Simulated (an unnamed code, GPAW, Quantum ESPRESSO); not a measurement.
# Bilayer GaSe: surface electronic structure, part 2 of 7

How far below the vacuum do the levels of bilayer GaSe lie, and where along the normal do they sit?

What experiments report for this system:
- Band energy, valence band maximum against Fermi level, 3 tetralayers: -1.3 eV (ARPES, 60 eV photons; MBE grown on bilayer graphene; 300 K; relative to Fermi level, so depends on doping and band alignment with the graphene substrate). “Tunable Quasiparticle Band Gap in Few Layer GaSe/graphene Van der Waals Heterostructures”, 2017, arxiv:1707.01288.

unnamed code, Quantum ESPRESSO 7.5 and GPAW 26.7.0; DFT, LDA, plane-wave PAW, default files, scalar-relativistic (the session's first sound run).

So far, gap on the k-mesh (eV): step 2 (the crystal that the slab is cut from) 1.11.

## (3) Relaxation

System of this step: GaSe. The cell holds 8 atoms: 4 Se and 4 Ga. Its edges and angles: a = 3.774 Å, b = 3.774 Å, c = 28.450 Å, α = 90.0°, β = 90.0°, γ = 120.0°. It derives from GaSe. How the cell was made: sheets cut from a layered crystal; 2 sheets. Regions: L1, 1 atom (1 Se); L2, 1 atom (1 Ga); L3, 1 atom (1 Ga); rest, 5 atoms (3 Se and 2 Ga). Vacuum lies along c.

The cut or typed positions aren't at rest, and spectra shift with geometry, so the relaxation comes first. A dispersion term is on, which sets the spacing of the sheets. Its parameters are those fitted for PBE, a rough choice beside LDA, which binds strongly by itself.

input.yaml reads:

```yaml
crystal:
  lattice:
    - [3.77418053, 0.0, 0.0]
    - [-1.887090265, 3.268536218, 0.0]
    - [0.0, 0.0, 28.4495697896]
  atoms:
    - { symbol: Se, position: [0.666666667, 0.333333333, 0.736375627] }
    - { symbol: Ga, position: [0.333333333, 0.666666667, 0.695775151] }
    - { symbol: Ga, position: [0.333333333, 0.666666667, 0.610158247] }
    - { symbol: Se, position: [0.666666667, 0.333333333, 0.569593802] }
    - { symbol: Se, position: [0.0, 0.0, 0.430406198] }
    - { symbol: Ga, position: [0.666666667, 0.333333333, 0.389805722] }
    - { symbol: Ga, position: [0.666666667, 0.333333333, 0.304188818] }
    - { symbol: Se, position: [0.0, 0.0, 0.263624373] }
kpoints:
  mp_grid: { grid: [6, 6, 1] }
scf:
  occupations: { method: fermi_dirac, width: 0.02 }
  n_extra_bands: 8
hamiltonian:
  xc: lda
  pseudopotentials: { kind: paw }
  dispersion: d3bj
output:
  forces: true
  write_potential: true
  volumetric_format: []
relax:
  f_tol: 0.03
  max_steps: 45
  cell: { fix: [c, alpha, beta] }
```

On the command line:

```
$ dft run input.yaml --threads 4 --pin off --max-ram 14336MiB --backend cpu --events-out ev --progress --plain --runs-dir out
```

Numbers of over 12 decimals in the logs are rounded to 6 here.

The program printed:

```text
Warning: the engine holds no damping parameters fitted to this dispersion correction and functional, so the run takes those fitted to pbe (hamiltonian.dispersion, under Limitations)
[...]
Crystal: 8 atoms, lattice volume = 350.955 Å³
Basis set: ecut = 420 eV, 6863 PW (Γ)
Bands: 66, of which v1, the nominal top of the filled ones, is band 58 counted from 1 (57 counted from 0)
Symmetry: 6 space group operations
[...]
k-points: 7 of 36 (time reversal used)
[...]
SCF iter   1: F=—  HF=-36367.028337 eV  |F-HF|=—  |Δ(HF+E_count)|=         —  Δρ=3.89e-3  dr2=5.04e-2  ethr=1.77e-3  ⟨swp⟩=7.6  Hψ=1932  notcnv=0
[...]
SCF iter   8: F=-36367.018709 eV  HF=-36367.018709 eV  |F-HF|=4.05e-8  |Δ(HF+E_count)|=   3.02e-8  Δρ=2.73e-6  dr2=6.99e-8  ethr=8.62e-11  ⟨swp⟩=9.3  Hψ=3403  notcnv=0
SCF 1 converged in 8 iterations: F = -36367.018709 eV  dr2 = 6.99e-8
[...]
relax step   1: F+E_penalty+E_count = -36367.01870883 eV  Δ(F+E_penalty+E_count) = +0.000e0 eV  max|allowed force component| = 2.946e-1 eV/Å  Δτ_max = 0.0000 Å  P = -2.207 GPa  Ω = 350.955 Å³  fix = [c, alpha, beta]  reactions: c -1.812 GPa  (8 SCF iters, dr2 threshold 1.00e-7 eV, accepted)
Crystal: 8 atoms, lattice volume = 328.548 Å³
Basis set: ecut = 420 eV, 6311 PW (Γ)
[...]
iter 1 solved again at ethr=1.79e-4 eV; its pass at ethr=3.10e-3 eV (dr2=2.08e-1 eV) is discarded
[...]
SCF iter   8: F=-36367.244544 eV  HF=-36367.244544 eV  |F-HF|=4.07e-8  |Δ(HF+E_count)|=   5.51e-7  Δρ=4.79e-6  dr2=1.06e-7  ethr=6.90e-10  ⟨swp⟩=9.9  Hψ=4274  notcnv=0
SCF 2 converged in 8 iterations: F = -36367.244544 eV  dr2 = 1.06e-7
[...]
relax step   2: F+E_penalty+E_count = -36367.24454410 eV  Δ(F+E_penalty+E_count) = -2.258e-1 eV  max|allowed force component| = 2.347e-1 eV/Å  Δτ_max = 0.1934 Å  P = -0.608 GPa  Ω = 328.548 Å³  energy of the carried Pulay correction = +2.380e-3 eV  fix = [c, alpha, beta]  reactions: c -1.454 GPa  (8 SCF iters, dr2 threshold 8.00e-7 eV, accepted)
Crystal: 8 atoms, lattice volume = 328.033 Å³
Basis set: ecut = 420 eV, 6299 PW (Γ)
[...]
SCF iter   8: F=-36367.323294 eV  HF=-36367.323295 eV  |F-HF|=5.31e-8  |Δ(HF+E_count)|=   4.64e-8  Δρ=4.02e-6  dr2=1.03e-7  ethr=6.90e-10  ⟨swp⟩=9.9  Hψ=4185  notcnv=0
SCF 3 converged in 8 iterations: F = -36367.323294 eV  dr2 = 1.03e-7
relax step   3: F+E_penalty+E_count = -36367.32329448 eV  Δ(F+E_penalty+E_count) = -7.875e-2 eV  max|allowed force component| = 6.624e-2 eV/Å  Δτ_max = 0.1944 Å  P = -0.090 GPa  Ω = 328.033 Å³  energy of the carried Pulay correction = +2.436e-3 eV  fix = [c, alpha, beta]  reactions: c -0.722 GPa  (8 SCF iters, dr2 threshold 8.00e-7 eV, accepted)
[...]
relax step   4: F+E_penalty+E_count = -36367.38483101 eV  Δ(F+E_penalty+E_count) = -6.154e-2 eV  max|allowed force component| = 4.772e-2 eV/Å  Δτ_max = 0.1906 Å  P = -0.101 GPa  Ω = 329.455 Å³  energy of the carried Pulay correction = +2.280e-3 eV  fix = [c, alpha, beta]  reactions: c -0.539 GPa  (9 SCF iters, dr2 threshold 2.74e-7 eV, accepted)
[...]
relax step   5: F+E_penalty+E_count = -36367.38407865 eV  Δ(F+E_penalty+E_count) = +7.524e-4 eV  max|allowed force component| = 1.314e-1 eV/Å  Δτ_max = 0.1826 Å  P = +0.087 GPa  Ω = 332.540 Å³  energy of the carried Pulay correction = +1.944e-3 eV  fix = [c, alpha, beta]  (9 SCF iters, dr2 threshold 1.42e-7 eV, rejected (line search))
[...]
relax step   6: F+E_penalty+E_count = -36367.39032196 eV  Δ(F+E_penalty+E_count) = -5.491e-3 eV  max|allowed force component| = 1.060e-1 eV/Å  Δτ_max = 0.0913 Å  P = +0.064 GPa  Ω = 332.719 Å³  energy of the carried Pulay correction = +1.925e-3 eV  fix = [c, alpha, beta]  reactions: c +0.265 GPa  (12 SCF iters, accepted)
[...]
relax step   7: F+E_penalty+E_count = -36367.39523265 eV  Δ(F+E_penalty+E_count) = -4.911e-3 eV  max|allowed force component| = 4.917e-3 eV/Å  Δτ_max = 0.0400 Å  P = -0.013 GPa  Ω = 332.003 Å³  energy of the carried Pulay correction = +2.002e-3 eV  fix = [c, alpha, beta]  reactions: c -0.030 GPa  (6 SCF iters, dr2 threshold 7.02e-7 eV, accepted)
[...]
SCF iter   8: F=-36367.393287 eV  HF=-36367.393287 eV  |F-HF|=2.91e-11  |Δ(HF+E_count)|=  8.00e-11  Δρ=6.89e-8  dr2=2.74e-11  ethr=1.00e-12  ⟨swp⟩=6.3  Hψ=2644  notcnv=0
SCF 8 converged in 8 iterations: F = -36367.393287 eV  dr2 = 2.74e-11
relax step   8: F+E_penalty+E_count = -36367.39328671 eV  Δ(F+E_penalty+E_count) = +1.946e-3 eV  max|allowed force component| = 4.581e-3 eV/Å  Δτ_max = 0.0000 Å  P = -0.013 GPa  Ω = 332.003 Å³  fix = [c, alpha, beta]  reactions: c -0.031 GPa  stress off target by 4.56e-3 GPa on what of the cell is left free  SCF on the basis re-selected at this cell (its energy is not comparable with the rows above)  (8 SCF iters)
basis re-selected at this cell: Δ(F+E_penalty+E_count) = +1.946e-3 eV, ΔP = -0.000 GPa vs the last step (what re-selecting the basis moved, of the pressure what is left beyond the Pulay correction that the steps carried, after the strain that the cell walked since its last selection, with what the two solves' SCF thresholds leave and, on support functions, any second-order correction that the steps lacked; it is no measure of the basis error at this ecutwfc). The dense FFT grid was sized anew with the basis: this SCF ran on 25×25×192 points, the steps before it on 27×27×192, so part of this shift can come from that change (see relax.cell in the input reference). [rest of the remark cut]
WARN: The output density's exchange-correlation potential varies sharply where the density is thin. Do not read a vacuum level from v_tot or v_xc, or from such a field of the output density. On a cell that repeats whose density bears no net charge and no dipole along the vacuum's axis use v_es (v_loc + v_h of the components); under efield.dipole_correction with no amplitude use v_es + v_field, which holds any externa [...]
SCF converged after 8 iterations
Free energy (F): -36367.393287 eV
[...]
Internal energy: -36367.393287 eV  (E = F + TS)
E sigma→0 (E₀):  -36367.393287 eV
Fermi energy:    2.457060 eV
[...]
--- Forces (eV/Å), atoms counted from 1 ---
  atom   1  Se    -0.00000000     0.00000000    -0.00246184
  atom   2  Ga     0.00000000    -0.00000000    -0.00113419
  atom   3  Ga     0.00000000    -0.00000000    -0.00340240
  atom   4  Se     0.00000000     0.00000000     0.00458151
  atom   5  Se     0.00000000     0.00000000    -0.00445387
  atom   6  Ga     0.00000000    -0.00000000     0.00328557
  atom   7  Ga     0.00000000    -0.00000000     0.00114954
  atom   8  Se     0.00000000     0.00000000     0.00243742
  max |Σ_I F_I| component: 1.75e-6 eV/Å
--- Stress (GPa, compression-positive) ---
       -0.004556      -0.000000       0.000000
        0.000000      -0.004556       0.000000
        0.000000       0.000000      -0.030776
  P = ⅓ Tr σ = -0.0133 GPa (-0.133 kbar)
--- Band table (eV; the first three rows and the last of 7) ---
  k-point 0: bands = [... 54 lower, 0.8679, 0.9526, 0.9526, 1.6619, 3.3705, 4.0471, 4.4089, 4.4631, ... 4 higher]
  k-point 1: bands = [... 54 lower, 0.4369, 0.5685, 0.9423, 1.6414, 4.5073, 4.5833, 4.6746, 4.9370, ... 4 higher]
  k-point 2: bands = [... 54 lower, -0.2380, -0.0684, 0.4916, 0.7314, 3.4649, 3.7785, 4.0209, 4.2809, ... 4 higher]
  k-point 6: bands = [... 54 lower, -0.5860, -0.4620, -0.3086, -0.0611, 3.4927, 3.6905, 4.7540, 4.7786, ... 4 higher]
--- Relaxed structure (7 steps of the walk, 6 accepted, 1 SCFs on fresh bases) ---
  F+E_penalty+E_count = -36367.39328671 eV   max|allowed force component| = 4.581e-3 eV/Å   (the final SCF, on the basis selected at the relaxed cell)
  cell:  # Å, volume = 332.0029 Å³
    - [3.670860, 7.647270777458867e-18, 0]
    - [-1.835430, 3.179058, 0]
    - [0, 0, 28.4495697896]
  atoms:
    - { symbol: Se, position: [0.666667, 0.333333, 0.714865] }
    - { symbol: Ga, position: [0.333333, 0.666667, 0.673810] }
    - { symbol: Ga, position: [0.333333, 0.666667, 0.590112] }
    - { symbol: Se, position: [0.666667, 0.333333, 0.549151] }
    - { symbol: Se, position: [1.0114514403230064e-17, 9.2518585428512e-18, 0.450924] }
    - { symbol: Ga, position: [0.666667, 0.333333, 0.409838] }
    - { symbol: Ga, position: [0.666667, 0.333333, 0.326139] }
    - { symbol: Se, position: [1.1434639506563286e-17, 9.2518585428512e-18, 0.285089] }
```

It took 28 s on 4 threads of Arm Neoverse V2, shared host; peak memory 0.77 GiB; 1.8 min of CPU time.

Step by step:

```tsv
step	energy less that of the first step (eV)	largest force component (eV/Å)	pressure (GPa)	volume (Å³)
1	0.0000	0.2946	-2.21	350.96
2	-0.2258	0.2347	-0.61	328.55
3	-0.3046	0.0662	-0.09	328.03
4	-0.3661	0.0477	-0.10	329.45
5	-0.3654	0.1314	0.09	332.54
6	-0.3716	0.1060	0.06	332.72
7	-0.3765	0.0049	-0.01	332.00
8*	-0.3746	0.0046	-0.01	332.00
```

Relaxation steps marked * repeat the geometry before them on a plane-wave basis chosen anew for their cell, so energy and pressure can jump there. Relaxation step 5 was tried and not accepted.

Forces are held to the 6 operations that the run works with; a distortion that breaks them can't arise in this run.

```tsv
cell as run	before	after	change
a (Å)	3.774	3.671	-2.7 %
b (Å)	3.774	3.671	-2.7 %
```

The atoms that moved most (Å, along periodic axes as changes of fractional coordinates times the final cell, across vacuum about the mean position):

```tsv
atom	dx	dy	dz	length
Ga2	0.000	0.000	-0.625	0.625
Ga7	0.000	0.000	0.624	0.624
Se1	0.000	0.000	-0.612	0.612
Se8	0.000	0.000	0.611	0.611
Se5	0.000	0.000	0.584	0.584
Se4	0.000	0.000	-0.582	0.582
Ga3	0.000	0.000	-0.570	0.570
Ga6	0.000	0.000	0.570	0.570
```

Numbers from this step:

```
free energy                                                         : -36367.3933 eV
Fermi energy                                                        : 2.457 eV
pressure                                                            : -0.01330 GPa
gap on the k-mesh                                                   : 1.590 eV
ionisation potential, upper face                                    : 5.555 eV
upper vacuum level less the lowest empty level (Kohn–Sham affinity) : 3.965 eV
ionisation potential, lower face                                    : 5.555 eV
```

Moves this large partly reflect the lattice, which isn't this functional's own: the parent crystal stands at -2.3 GPa.

## (4) Bands by layer

This is the main run. States are solved along the surface zone's path and weighed by where they lie along the normal, since photoemission sees the top layers.

input.yaml reads:

```yaml
crystal:
  lattice:
    - [3.6708597928, 0.0, 0.0]
    - [-1.8354298964, 3.1790578343, 0.0]
    - [0.0, 0.0, 28.4495697896]
  atoms:
    - { symbol: Se, position: [0.6666666667, 0.3333333333, 0.7148648492] }
    - { symbol: Ga, position: [0.3333333333, 0.6666666667, 0.6738104866] }
    - { symbol: Ga, position: [0.3333333333, 0.6666666667, 0.5901122894] }
    - { symbol: Se, position: [0.6666666667, 0.3333333333, 0.549151051] }
    - { symbol: Se, position: [0.0, 0.0, 0.4509239974] }
    - { symbol: Ga, position: [0.6666666667, 0.3333333333, 0.4098378655] }
    - { symbol: Ga, position: [0.6666666667, 0.3333333333, 0.3261387649] }
    - { symbol: Se, position: [0.0, 0.0, 0.2850886342] }
kpoints:
  mp_grid: { grid: [12, 12, 1] }
scf:
  occupations: { method: fermi_dirac, width: 0.02 }
  n_extra_bands: 11
hamiltonian:
  xc: lda
  pseudopotentials: { kind: paw }
output:
  forces: true
  write_potential: true
  volumetric_format: []
  dos:
    projected: true
    de: 0.05
    e_range: [-30, 12]
    method: { smearing: { sigma: 0.12, scheme: gaussian } }
  eigenstates:
    kpoints:
      - [0.33333333, 0.33333333, 0.0]
      - [0.31666667, 0.31666667, 0.0]
      - [0.3, 0.3, 0.0]
      - [0.28333333, 0.28333333, 0.0]
      - [0.26666667, 0.26666667, 0.0]
      - [0.25, 0.25, 0.0]
      # [... 40 more points ...]
      - [0.36666667, 0.26666667, 0.0]
      - [0.35, 0.3, 0.0]
    e_range: [-8.0, 6.0]
    unfold:
      supercell_matrix: [[1, 0, 0], [0, 1, 0], [0, 0, 1]]
      layers:
        axis: 3
        edges: [0.144489, 0.368023, 0.417073, 0.58288, 0.631961, 0.855464]
```

The program printed:

```text
[...]
Crystal: 8 atoms, lattice volume = 332.003 Å³
Basis set: ecut = 420 eV, 6503 PW (Γ)
Bands: 69, of which v1, the nominal top of the filled ones, is band 58 counted from 1 (57 counted from 0)
Symmetry: 6 space group operations
[...]
k-points: 19 of 144 (time reversal used)
[...]
SCF iter   1: F=—  HF=-36365.181256 eV  |F-HF|=—  |Δ(HF+E_count)|=         —  Δρ=3.98e-3  dr2=5.67e-2  ethr=1.77e-3  ⟨swp⟩=7.3  Hψ=5562  notcnv=0  defer=1
[...]
SCF iter   9: F=-36365.170094 eV  HF=-36365.170094 eV  |F-HF|=4.55e-9  |Δ(HF+E_count)|=   3.70e-9  Δρ=2.06e-6  dr2=1.39e-8  ethr=8.62e-11  ⟨swp⟩=16.5  Hψ=10239  notcnv=0
SCF 1 converged in 9 iterations: F = -36365.170094 eV  dr2 = 1.39e-8
[...]
NSCF: frozen V_eff on 48 k-points
[...]
SCF converged after 9 iterations
Free energy (F): -36365.170094 eV
[...]
Internal energy: -36365.170094 eV  (E = F + TS)
E sigma→0 (E₀):  -36365.170094 eV
Fermi energy:    2.503706 eV
[...]
--- Forces (eV/Å), atoms counted from 1 ---
  atom   1  Se     0.00000000     0.00000000     0.10167185
  atom   2  Ga     0.00000000    -0.00000000     0.06129073
  atom   3  Ga     0.00000000    -0.00000000     0.01339469
  atom   4  Se    -0.00000000     0.00000000     0.01210640
  atom   5  Se     0.00000000     0.00000000    -0.01431279
  atom   6  Ga     0.00000000    -0.00000000    -0.01133807
  atom   7  Ga    -0.00000000    -0.00000000    -0.06111965
  atom   8  Se    -0.00000000     0.00000000    -0.10169445
  max |Σ_I F_I| component: 1.28e-6 eV/Å
--- Band table (eV; the first three rows and the last of 19) ---
  k-point 0: bands = [... 54 lower, 0.8621, 0.9468, 0.9468, 1.6586, 3.3679, 4.0446, 4.4065, 4.4615, ... 7 higher]
  k-point 1: bands = [... 54 lower, 0.7382, 0.8390, 0.8882, 1.7431, 3.9397, 4.4047, 4.8402, 4.9323, ... 7 higher]
  k-point 2: bands = [... 54 lower, 0.4314, 0.5629, 0.9392, 1.6380, 4.5048, 4.5808, 4.6728, 4.9344, ... 7 higher]
  k-point 18: bands = [... 54 lower, -0.5890, -0.4636, -0.3131, -0.0645, 3.4907, 3.6892, 4.7509, 4.7763, ... 7 higher]
```

Run time: 36 s. Hardware: 4 threads; peak memory 1.2 GiB; 2.4 min of CPU time.

Numbers from this step:

```
free energy                                                         : -36365.1701 eV
Fermi energy                                                        : 2.504 eV
gap on the k-mesh                                                   : 1.507 eV
ionisation potential, upper face                                    : 5.475 eV
upper vacuum level less the lowest empty level (Kohn–Sham affinity) : 3.969 eV
ionisation potential, lower face                                    : 5.475 eV
```

A(k,E), total over k along the path and E. Zero: valence-band maximum.

Ten even steps from '_' (0.1 eV⁻¹) to '@' (8.6 eV⁻¹), each cell a mean:
```
::..__________::--====--------++%%####++==::::::--====::::::
----::....::::--::..--******==--..__..--======--==++==------
____..::::----::--++--______..__________..::------..________
----------==++++++----::__::--==--::..______________..::----
____..::--::..____..::--==--::::--====--::..____..----::..__
::----..______________........____..::--==----------------::
..______________________..______________..::----::________..
____________________________________________________________
____________________________________________________________
______________........::::::........________________________
__________::--::::::--**@@##==::::::--..____________________
______::--..____::**##@@%%@@##**++--..::--..________________
----==--......==++==++..____++----++++======++====----------
==--::....::**++::==..________==::::--==**####%%##==----====
--::....--**==::--..____________--......::::::--==**--::----
__..::++**--::::..____......____..::::________......==--..__
..--==++::............______........::....::::------------..
++==--____....--::..............::--........__________::==++
..________..::______________________::..__________________..
________::::__________________________::..__________________
::::----..______________________________..--..______....::::
..______..--------::::......::::------::..__::----::::......
```
Columns: k along the path (Å⁻¹) from 0 to 2.70; rows upwards: E (eV) from -6.94 to 4.99.

A(k,E), top over k along the path and E. Zero: valence-band maximum.

Ten even steps from '_' (0.02 eV⁻¹) to '@' (2.56 eV⁻¹), each cell a mean:
```
....__________..::------------==******==::::....::--==......
--::::::::::::--::..::======----..__..--==--------==--::----
____....::--::::--++::____________________::----::..________
::::::------======::::..__..::----::__________________..::::
____..::::..______..::::--::::::::----::....____..----::____
::::::________________........______::------------::::::::::
________________________..______________..::::::..__________
____________________________________________________________
____________________________________________________________
______________..........::..........________________________
__________..::......--**@@##--::....::..____________________
______..::..____::++**##==##**++++::....::..________________
::--==::......====--==______----..==++++------------------::
++--::..__::++--::==__________--::..::--==**##%%##==----==++
..::::..--**----==______________--::............::++--::::..
____..++++--::::______......______::::..______......--::____
::--==--....____......______......__..::::::::::::::::----::
--::..________::::................::..________________..::--
__________..::______________________::..____________________
________::..__________________________::..__________________
::::--::..______________________________..::..______..::::::
________..::::::::::::........::::::::::..__::::::::::..____
```
Columns: k along the path (Å⁻¹) from 0 to 2.70; rows upwards: E (eV) from -6.94 to 4.99.

(Part 2 of 7 ends here.)

[Logs are printed without paths, hosts, clocks, repeated set-up lines and the standing remarks that a program may print on its own settings, such as how far it seeks lower states.]

[Hosts, paths, dates, database ids (printed as entryN), source tags and the programs' standing remarks are cut or masked in the printed files.]

[Maps of the electrostatic potential energy from the unnamed code leave out the sawtooth potential of an applied field or a dipole correction, so their vacuum need not be flat; work functions include it.]
